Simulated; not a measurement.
# Mn2Sb: parallel and opposed starts

A self-consistent run ends on one state, which hangs on the start. Several orders of Mn2Sb are therefore started and their energies compared.

Calculated with an electronic-structure code; PBE; plane-wave spin-polarised DFT, collinear, PAW, self-consistent single point; PAW set soft_1.

## (1) Set-up

Symmetry: P4/nmm, No. 129, tetragonal system. Conventional cell: a = 4.078 Å, b = 4.078 Å, c = 6.557 Å, α = 90.00°, β = 90.00°, γ = 90.00°. Nearest to Mn lie 4 Sb at 2.74 Å and 8 Mn at 2.79 to 2.88 Å. Nearest to Mn lie 4 Mn at 2.79 Å and 5 Sb at 2.83 to 2.88 Å. Nearest to Sb lie 9 Mn at 2.74 to 2.88 Å. Farther neighbours are not listed.

Coordinates:

```cif
data_structure
_symmetry_space_group_name_H-M 'P4/nmm:1'
_symmetry_Int_Tables_number 129
_cell_length_a 4.0780
_cell_length_b 4.0780
_cell_length_c 6.5570
_cell_angle_alpha 90.000
_cell_angle_beta 90.000
_cell_angle_gamma 90.000
_cell_volume 109.04
loop_
_atom_site_label
_atom_site_type_symbol
_atom_site_symmetry_multiplicity
_atom_site_Wyckoff_symbol
_atom_site_fract_x
_atom_site_fract_y
_atom_site_fract_z
_atom_site_occupancy
Mn1 Mn 2 a 0.00000 0.00000 0.00000 1
Mn2 Mn 2 c 0.50000 0.00000 0.28970 1
Sb1 Sb 2 c 0.50000 0.00000 0.72070 1
```

## (2) Order 1, typed as ferro ++++

The first start has every moment pointing the same way.

Input file input.yaml:

```yaml
crystal:
  lattice:
    - [4.078, 0.0, 0.0]
    - [0.0, 4.078, 0.0]
    - [0.0, 0.0, 6.557]
  atoms:
    - { symbol: Mn, position: [0.0, 0.0, 0.0], spin: 3.5 }
    - { symbol: Mn, position: [0.5, 0.5, 0.0], spin: 3.5 }
    - { symbol: Mn, position: [0.5, 0.0, 0.2897], spin: 3.5 }
    - { symbol: Mn, position: [0.0, 0.5, 0.7103], spin: 3.5 }
    - { symbol: Sb, position: [0.5, 0.0, 0.7207] }
    - { symbol: Sb, position: [0.0, 0.5, 0.2793] }
magnetization:
  spin_polarized: true
kpoints:
  mp_grid: { grid: [8, 8, 8] }
hamiltonian:
  xc: pbe
  pseudopotentials: { kind: paw, paw: { folder: soft_1 } }
scf:
  occupations: { method: fermi_dirac, width: 0.05 }
  lower_state_search: "off"
checkpoint:
  write: ground.run
  compress: false
  write_wavefunctions: false
  write_every: 100000
```

Launch:

```
$ dft run input.yaml --threads 8 --pin off --max-ram 15360MiB --backend cpu --events-out ev --progress --plain --runs-dir out
```

The runs that follow: run 2 (antiferro ++−−); order 3, typed as antiferro q=(0,1/2,0) +−+−+−+−; start 4: antiferro q=(0,0,1/2) +−+−+−−+; start 5: antiferro q=(0,0,1/2) +−−++−−+; start 6: antiferro +−+−; ranking; check by the couplings. Settings of the main run: cutoff 420 eV, 8×8×8 k-mesh, Fermi-Dirac occupations, smearing width 0.05 eV, search for lower states off, start orbitals atoms, PAW set soft 1.

Before running: what should come out for the largest site moment in that state and net moment a cell in that state?

The site moments add up to -2.02 μB, near the cell's -2.19 μB; the rest lies between the atoms. Symmetry leaves 3 kinds of site among the 6 atoms, and equivalent atoms carry values of equal size. Of the runs that finished, the ferrimagnetic state from the start «antiferro ++−−» lies lowest, with moments up to 3.75 μB, 83 meV a magnetic atom below the next, an antiferromagnetic state.

```
lowest state found                : ferrimagnetic (started as antiferro ++−−)
largest site moment in that state : 3.75 μB
net moment a cell in that state   : -2.19 μB
next state                        : antiferromagnetic, 83.5 meV a magnetic atom higher
```

A coupling run on the lowest state with moments reads a negative rotation (-785 meV a cell at q = (0.00, 0.25, -0.50) of its cell, a point of a coarse mesh), so another order, collinear or not, may lie lower; for orders in the ranking the self-consistent energies outweigh this reading. The couplings rank the orders otherwise than the self-consistent runs; why was not tested.

Wall times in the study that this comes from, which may hold more runs than are used here (PBE, spin-polarised, Mn2Sb, cutoff 420 eV), all on 8 threads of Arm Neoverse V2, shared host:

| run | atoms | k-mesh | runs | wall time |
| --- | --- | --- | --- | --- |
| SCF | 6 | 8×8×8 | 3 | 9.7 to 32 s each |
| SCF | 12 | 8×4×8 | 1 | 22 s |
| SCF | 12 | 8×8×4 | 2 | 14 to 25 s each |
| SCF, exchange couplings and bands, from a saved state | 6 | 8×8×8 | 1 | 11 min |

Each time is that of one step. Some steps read the files of earlier runs, which need not all be listed here.

[Logs and program files are shortened in this print: banners, set-up blocks, solver, clock and traceback lines can be left out without a mark of their own.]

[Logs are printed without paths, hosts, clocks, repeated set-up lines and the standing remarks that a program may print on its own settings, such as how far it seeks lower states.]

[Hosts, paths, dates, database ids (printed as entryN), source tags and the programs' standing remarks are cut or masked in the printed files.]

[Where a cell is said to come from a database of computed structures, the database is the Materials Project.]
